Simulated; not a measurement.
**Phonons of MoSe2 (P6_3/mmc) against volume**

Aim: how do the optical modes of MoSe2 (P6_3/mmc) move with volume?

Method: DFT LDA, scalar-relativistic, plane waves, PAW; PAW set soft_1.

**Measured values to reproduce.**

“Mn-Intercalated MoSe2 under pressure: electronic structure and vibrational characterization of a dilute magnetic semiconductor” (2019, arxiv:1906.09923) reports for MoSe2, 2H, by XRD, Rietveld refinement (pristine commercial platelets on fused silica): lattice constant a 3.285 ± 0.003 Å; lattice constant c 12.921 ± 0.003 Å.

For MoSe2, 2H (commercial single crystal, 300 K), “Raman Scattering with infrared excitation resonant with MoSe2 indirect band gap” (2022, arxiv:2208.02505) gives, by Raman scattering: Raman mode (A1g) 243.5 cm⁻¹; Raman mode (E2g(1)) 285 cm⁻¹.

Report form: the programs' logs are mostly left out.

The database entry behind the starting cell has ideal inner coordinates that were not refined, so it need not match the best structure at ambient conditions.

## Step 1: The starting structure

The structure is hexagonal, space group P6_3/mmc (No. 194). The conventional cell has a = 3.288 Å, b = 3.288 Å, c = 12.900 Å, α = 90.00°, β = 90.00°, γ = 120.00°. Nearest to Se lie 3 Mo at 2.49 Å. Nearest to Mo lie 6 Se at 2.49 Å. Farther neighbours and most contacts between anions are not listed.

## Step 2: Relaxation

Harmonic phonons are second derivatives at a point where the forces vanish, and they are wanted at zero stress, so atoms and cell are relaxed first.

input.yaml

```yaml
crystal:
  lattice:
    - [3.288, 0.0, 0.0]
    - [-1.644, 2.8474915276, 0.0]
    - [0.0, 0.0, 12.9]
  atoms:
    - { symbol: Se, position: [0.33333333, 0.66666667, 0.625] }
    - { symbol: Se, position: [0.66666667, 0.33333333, 0.125] }
    - { symbol: Se, position: [0.33333333, 0.66666667, 0.875] }
    - { symbol: Se, position: [0.66666667, 0.33333333, 0.375] }
    - { symbol: Mo, position: [0.33333333, 0.66666667, 0.25] }
    - { symbol: Mo, position: [0.66666667, 0.33333333, 0.75] }
kpoints:
  mp_grid: { grid: [9, 9, 2] }
hamiltonian:
  xc: lda
  pseudopotentials: { kind: paw, paw: { folder: soft_1 }, xc_functional: pbe }
scf:
  occupations: { method: gaussian, width: 0.02 }
output:
  forces: true
  stress: true
  eigenvalues: true
  write_density: true
  write_potential: true
  elf: true
  volumetric_format: npy
relax:
  adjacent_minimum: "off"
  f_tol: 0.005
  max_steps: 80
  cell: { stress_tol: 0.05 }
```

Run with:

```
> dft run input.yaml --threads 8 --pin off --max-ram 16384MiB --backend cpu --events-out ev --progress --plain --runs-dir out
```

The job ended after 11 s (8 threads of Arm Neoverse V1, shared host; peak memory 0.69 GiB; 73 s of CPU time).

Relaxation path:

```
step  energy less that of the first step (eV)  largest force component (eV/Å)  pressure (GPa)  volume (Å³)
   1                                   0.0000                          0.5783            0.56       120.78
   2                                   0.3183                          0.9923            2.83       106.85
   3                                  -0.0584                          0.2097           -1.88       118.05
   4                                  -0.0679                          0.0135            0.26       116.24
   5                                  -0.0682                          0.0007            0.00       116.40
  6*                                  -0.0675                          0.0005            0.00       116.40
```

Relaxation steps marked * repeat the geometry before them on a plane-wave basis chosen anew for their cell, so energy and pressure can jump there. Relaxation step 2 was tried and not accepted.

The run keeps the 24 symmetry operations that it works with, so distortions that break them were not tested.

```
conventional cell, symmetrised  before   after  change
                         a (Å)   3.288   3.248  -1.2 %
                         b (Å)   3.288   3.248  -1.2 %
                         c (Å)  12.900  12.738  -1.3 %
              volume (Å³/atom)   20.13   19.40  -3.6 %
```

The atoms that moved most (Å, as changes of fractional coordinates times the final cell):

```
atom     dx     dy      dz  length
 Se1  0.000  0.000  -0.065   0.065
 Se4  0.000  0.000   0.065   0.065
 Se2  0.000  0.000  -0.065   0.065
 Se3  0.000  0.000   0.065   0.065
```

Numbers from this step:

| Quantity | Value |
| --- | --- |
| pressure | -0.004379 GPa |
| gap on the k-mesh | 0.8406 eV |
| volume per atom | 19.40 Å³ |

Electrostatic potential energy in the ac plane at fractional y = 0.333, with atoms of Se and Mo within 0.2 Å of it. With pseudopotentials it is smooth inside the atoms' cores, unlike the true potential.

Ten even steps from '0' (-38 eV) to '9' (17 eV), each cell a mean:
```
99999999999999999
98888899999999999
87777789999999999
88778888888888888
88999887532222467
78999874000000015
88999875200000036
88888888765445678
87777888999999998
88777889999999999
99999999999999999
99999999999999999
99999999998888999
99999998666666678
89999976579999656
89999986567877567
88888888877777788
76656778899999988
87666788888888888
88888888766666678
89999986579998656
89999986568998657
99999998876666789
99999999999999999
```
Columns run along a (3.2 Å; values clipped at the 3rd and 97th percentile), rows up along c (12.7 Å). Atoms in or near the plane, at fractional coordinates: Se at (0.67, 0.12), Se at (0.67, 0.38), Mo at (0.67, 0.75).

ELF in the ac plane at fractional y = 0.333, with atoms of Se and Mo within 0.2 Å of it. It is the smooth field of the valence electrons, not physical close to the nuclei.

Ten even steps from '0' (0.04) to '9' (0.85), each cell a mean:
```
23444310000000001
67888764210000124
78888776421112346
77777765322222245
34555432356666432
22332225787567864
22333223677777753
46666543234443323
77777776432122346
78888775321001246
56777643100000013
01221100001111000
20000125789999864
63101479999889998
75213688853113688
74212578875345788
32111235666666665
22333222222222221
22222222344444332
42111357777667776
75223688863123688
74112589875446898
52000368999999997
00000012456776532
```
Columns run along a (3.2 Å), rows up along c (12.7 Å). Atoms in or near the plane, at fractional coordinates: Se at (0.67, 0.12), Se at (0.67, 0.38), Mo at (0.67, 0.75).

Valence density in the ac plane at fractional y = 0.333, with atoms of Se and Mo within 0.2 Å of it. It is the smooth field of the valence electrons, not physical close to the nuclei.

Ten steps, logarithmic in the rise over the least value, from '_' (0 e/Å³) to '@' (41 e/Å³), each cell a mean:
```
__________________________________
____......________________________
..............__________________..
..................................
................::--======----::..
..________....::==++******++++--::
..________....::--++++++++++==--::
..................::::----::::....
................______________....
..............____________________
__________________________________
__________________________________
____________________........______
______________..::::==++==--::....
..________....::--++%%@@@@##==::::
....______....::::==**####++--::..
......................::::........
....::::::......________________..
..................................
....______........::::----::::....
....______....::--++%%@@@@##==::::
..__________..::--++##%%%%**==::..
______________....::::::::::....__
__________________________________
```
Columns run along a (3.2 Å), rows up along c (12.7 Å). Atoms in or near the plane, at fractional coordinates: Se at (0.67, 0.12), Se at (0.67, 0.38), Mo at (0.67, 0.75).

In this step the volume went from 20.13 to 19.40 Å³/atom.

## Step 3: Tight relaxation

A first tight relaxation and response on 9×9×2 k points, not shown, drew a warning on the mesh, so the tight relaxation is repeated on 12×12×3 points.

input.yaml

```yaml
crystal:
  lattice:
    - [3.2481581261, 0.0, 0.0]
    - [-1.624079063, 2.8129874527, 0.0]
    - [0.0, 0.0, 12.7421834278]
  atoms:
    - { symbol: Se, position: [0.3333333333, 0.6666666667, 0.6199373608] }
    - { symbol: Se, position: [0.6666666667, 0.3333333333, 0.1199373608] }
    - { symbol: Se, position: [0.3333333333, 0.6666666667, 0.8800626392] }
    - { symbol: Se, position: [0.6666666667, 0.3333333333, 0.3800626392] }
    - { symbol: Mo, position: [0.3333333333, 0.6666666667, 0.25] }
    - { symbol: Mo, position: [0.6666666667, 0.3333333333, 0.75] }
kpoints:
  mp_grid: { grid: [12, 12, 3] }
hamiltonian:
  xc: lda
  pseudopotentials: { kind: paw, paw: { folder: soft_1 }, xc_functional: pbe }
scf:
  occupations: { method: fixed }
output:
  forces: true
  stress: true
  eigenvalues: true
relax:
  adjacent_minimum: "off"
  f_tol: 0.001
  max_steps: 60
  cell: { stress_tol: 0.01 }
```

Elapsed: 4.7 s, on 8 threads; peak memory 0.71 GiB; 35 s of CPU time.

Little changed from the start: no atom moved by 0.005 Å and no cell edge by 0.1 %.

This step gave:

| Property | Result |
| --- | --- |
| pressure | -0.005779 GPa |
| gap on the k-mesh | 0.7595 eV |

The largest force component left is 0.62 meV/Å and the pressure is -0.006 GPa, within the tolerances set. The cell now holds 19.40 Å³/atom.

## Step 4: Zone-centre response at rest

The modes at rest are the reference of the series, and the response to a field gives the dielectric tensor and the Born charges.

input.yaml: that of step 3 with these lines changed.

```diff
@@ -20,9 +20,7 @@
 output:
-  forces: true
-  stress: true
   eigenvalues: true
-relax:
-  adjacent_minimum: "off"
-  f_tol: 0.001
-  max_steps: 60
-  cell: { stress_tol: 0.01 }
+phonons:
+  method: dfpt
+  dielectric: true
+  rigid_motions: translations
+  raman: true
```

Elapsed: 19 min, on 8 threads; peak memory 4.2 GiB; 2.3 h of CPU time.

This step gave:

```
sum-rule residual before enforcement                    : 2.55e-4 eV/Å²
miss of the charge sum rule                             : 0.01988 e
estimated error of the dielectric tensor                : 0.09782
estimated error of the Born charges                     : 0.02354 e
point group                                             : 6/mmm
highest optical mode at the zone centre (no LO-TO term) : 356.7 cm⁻¹
lowest optical zone-centre mode                         : 28.61 cm⁻¹
mean high-frequency dielectric constant                 : 14.10
largest Born charge (third of the trace)                : -1.636 e
mean static dielectric constant                         : 14.55
top of the zone-centre spectrum with the field          : 356.7 cm⁻¹
```

Without the LO-TO term. Patterns of degenerate modes are one choice out of their space. The modes at Γ (shares of kinetic energy by element, %):

```
mode  frequency (cm⁻¹)  symmetry  Se %  Mo %
   1               0.0  acoustic    62    38
   2               0.0  acoustic    62    38
   3               0.0  acoustic    62    38
   4              28.6       E2g    62    38
   5              28.6       E2g    62    38
   6              44.6       B1g    62    38
   7             169.5       E2u   100     0
   8             169.5       E2u   100     0
   9             171.2       E1g   100     0
  10             171.2       E1g   100     0
  11             243.3       B2u   100     0
  12             246.4       A1g   100     0
  13             289.3       E2g    38    62
  14             289.3       E2g    38    62
  15             289.5       E1u    38    62
  16             289.5       E1u    38    62
  17             353.2       A2u    38    62
  18             356.7       B1g    38    62
```

Displacements in mode 4 (28.6 cm⁻¹), the largest set to 1:
```
Se1 -0.02 -1.00  0.00
Se2  0.02  1.00  0.00
Se3 -0.02 -1.00  0.00
Se4  0.02  1.00  0.00
Mo5  0.02  1.00  0.00
Mo6 -0.02 -1.00  0.00
```

Displacements in mode 9 (171.2 cm⁻¹), the largest set to 1:
```
Se1 -0.14  1.00  0.00
Se2 -0.14  1.00  0.00
Se3  0.14 -1.00  0.00
Se4  0.14 -1.00  0.00
Mo5  0.00  0.00  0.00
Mo6  0.00  0.00  0.00
```

Optical modes at the zone centre, without and with the macroscopic field of the longitudinal modes; each column is sorted by frequency, so a row need not hold one and the same mode. Modes with and without the field, by row:

```
rank among optical modes  no field (cm⁻¹)  q along (1, 0, 0) (cm⁻¹)  q along (0, 0, 1) (cm⁻¹)
                       1             28.6                      28.6                      28.6
                       2             28.6                      28.6                      28.6
                       3             44.6                      44.6                      44.6
                       4            169.5                     169.5                     169.5
                       5            169.5                     169.5                     169.5
                       6            171.2                     171.2                     171.2
                       7            171.2                     171.2                     171.2
                       8            243.3                     243.3                     243.3
                       9            246.4                     246.4                     246.4
                      10            289.3                     289.3                     289.3
                      11            289.3                     289.3                     289.3
                      12            289.5                     289.5                     289.5
                      13            289.5                     294.6                     289.5
                      14            353.2                     353.2                     356.2
                      15            356.7                     356.7                     356.7
```

Born charge (rows field, columns displacement) (e), principal values of the symmetric part by kind of site:

```
atom  atoms with these values    low  middle   high   mean
 Se1                        4   0.58    0.94   0.94   0.82
 Mo5                        2  -1.87   -1.87  -1.16  -1.64
```

In full for Mo5:

```
-1.87  0.00  0.00
 0.00 -1.87  0.00
 0.00  0.00 -1.16
```

High-frequency dielectric tensor:

```
16.75  0.00  0.00
 0.00 16.75  0.00
 0.00  0.00  8.80
```

Static dielectric tensor (ions relaxed, fixed cell):

```
17.34  0.00  0.00
 0.00 17.34  0.00
 0.00  0.00  8.95
```

Transverse modes. Infrared lines, with heights relative to the strongest:

```
position (cm⁻¹)  relative intensity
             29                 0.0
             45                 0.0
            170                 0.0
            171                 0.0
            243                 0.0
            246                 0.0
            289                 0.0
            290                 100
            353                  19
            357                 0.0
```

Activity x (w_L - w)^4 (n + 1)/w, 532 nm, 300 K; the tensors are static ones, while 532 nm light lies above the computed direct gap, where resonance would change the heights; modes without the macroscopic field alone. Lines of the Raman spectrum (strongest = 100):

```
position (cm⁻¹)  relative intensity
             29                  16
             45                 0.0
            170                 0.0
            171                 0.2
            243                 0.0
            246                 100
            289                 8.7
            290                 0.0
            353                 0.0
            357                 0.0
```

Before it was imposed, the acoustic sum rule was missed by 2.6e-4 eV/Å² and the charge sum rule by 0.020 e. Small misses are needed for a sound result but don't prove that mesh and cutoff are converged. The lowest optical mode is real, 28.6 cm⁻¹.

## Step 5: Relaxation of a member: 1.06 times the volume at rest

The cell is set to 1.06 times the volume at rest, and shape and atoms relax at that volume.

input.yaml

```yaml
crystal:
  lattice:
    - [3.2820170485, 0.0, 0.0]
    - [-1.6410085243, 2.8423101397, 0.0]
    - [0.0, 0.0, 13.2294679689]
  atoms:
    - { symbol: Se, position: [0.3333333333, 0.6666666667, 0.6240936256] }
    - { symbol: Se, position: [0.6666666667, 0.3333333333, 0.1240936256] }
    - { symbol: Se, position: [0.3333333333, 0.6666666667, 0.8759063744] }
    - { symbol: Se, position: [0.6666666667, 0.3333333333, 0.3759063744] }
    - { symbol: Mo, position: [0.3333333333, 0.6666666667, 0.25] }
    - { symbol: Mo, position: [0.6666666667, 0.3333333333, 0.75] }
kpoints:
  mp_grid: { grid: [12, 12, 3] }
hamiltonian:
  xc: lda
  pseudopotentials: { kind: paw, paw: { folder: soft_1 }, xc_functional: pbe }
scf:
  occupations: { method: gaussian, width: 0.02 }
output:
  forces: true
  stress: true
  eigenvalues: true
relax:
  adjacent_minimum: "off"
  f_tol: 0.001
  max_steps: 60
  cell: { stress_tol: 0.01, fix: [volume] }
```

Wall time 12 s (8 threads); peak memory 0.74 GiB; 86 s of CPU time.

The steps of the relaxation:

```
step  energy less that of the first step (eV)  largest force component (eV/Å)  pressure (GPa)  volume (Å³)
   1                                   0.0000                          0.2945           -3.62       123.41
   2                                  -0.0062                          0.2858            0.02       123.41
   3                                  -0.0152                          0.0327           -1.48       123.41
   4                                  -0.0156                          0.0007           -1.54       123.41
   5                                  -0.0156                          0.0002           -1.49       123.41
  6*                                  -0.0156                          0.0002           -1.49       123.41
```

Relaxation steps marked * repeat the geometry before them on a plane-wave basis chosen anew for their cell, so energy and pressure can jump there.

The run keeps the 24 symmetry operations that it works with, so distortions that break them were not tested.

```
conventional cell, symmetrised  before   after  change
                         a (Å)   3.282   3.265  -0.5 %
                         b (Å)   3.282   3.265  -0.5 %
                         c (Å)  13.229  13.372  +1.1 %
              volume (Å³/atom)   20.57   20.57  -0.0 %
```

The atoms that moved most (Å, as changes of fractional coordinates times the final cell):

```
atom     dx     dy      dz  length
 Se3  0.000  0.000  -0.029   0.029
 Se1  0.000  0.000   0.029   0.029
 Se4  0.000  0.000  -0.029   0.029
 Se2  0.000  0.000   0.029   0.029
```

Final coordinates:

```xyz
6
Lattice="3.2645 0.0000 0.0000 -1.6323 2.8271 0.0000 0.0000 0.0000 13.3718" Properties=species:S:1:pos:R:3 pbc="T T T"
Se    0.0000    1.8848    8.3745
Se    1.6323    0.9424    1.6886
Se    0.0000    1.8848   11.6832
Se    1.6323    0.9424    4.9973
Mo    0.0000    1.8848    3.3429
Mo    1.6323    0.9424   10.0288
```

Numbers from this step:

| Quantity | Value |
| --- | --- |
| pressure | -1.490 GPa |
| gap on the k-mesh | 0.9998 eV |
| volume per atom | 20.57 Å³ |

The largest force component left is 0.18 meV/Å, at a pressure of -1.49 GPa.

(Part 1 of 2 ends here.)

[Logs are printed without paths, hosts, clocks, repeated set-up lines and the standing remarks that a program may print on its own settings, such as how far it seeks lower states.]

[Hosts, paths, dates, database ids (printed as entryN), source tags and the programs' standing remarks are cut or masked in the printed files.]
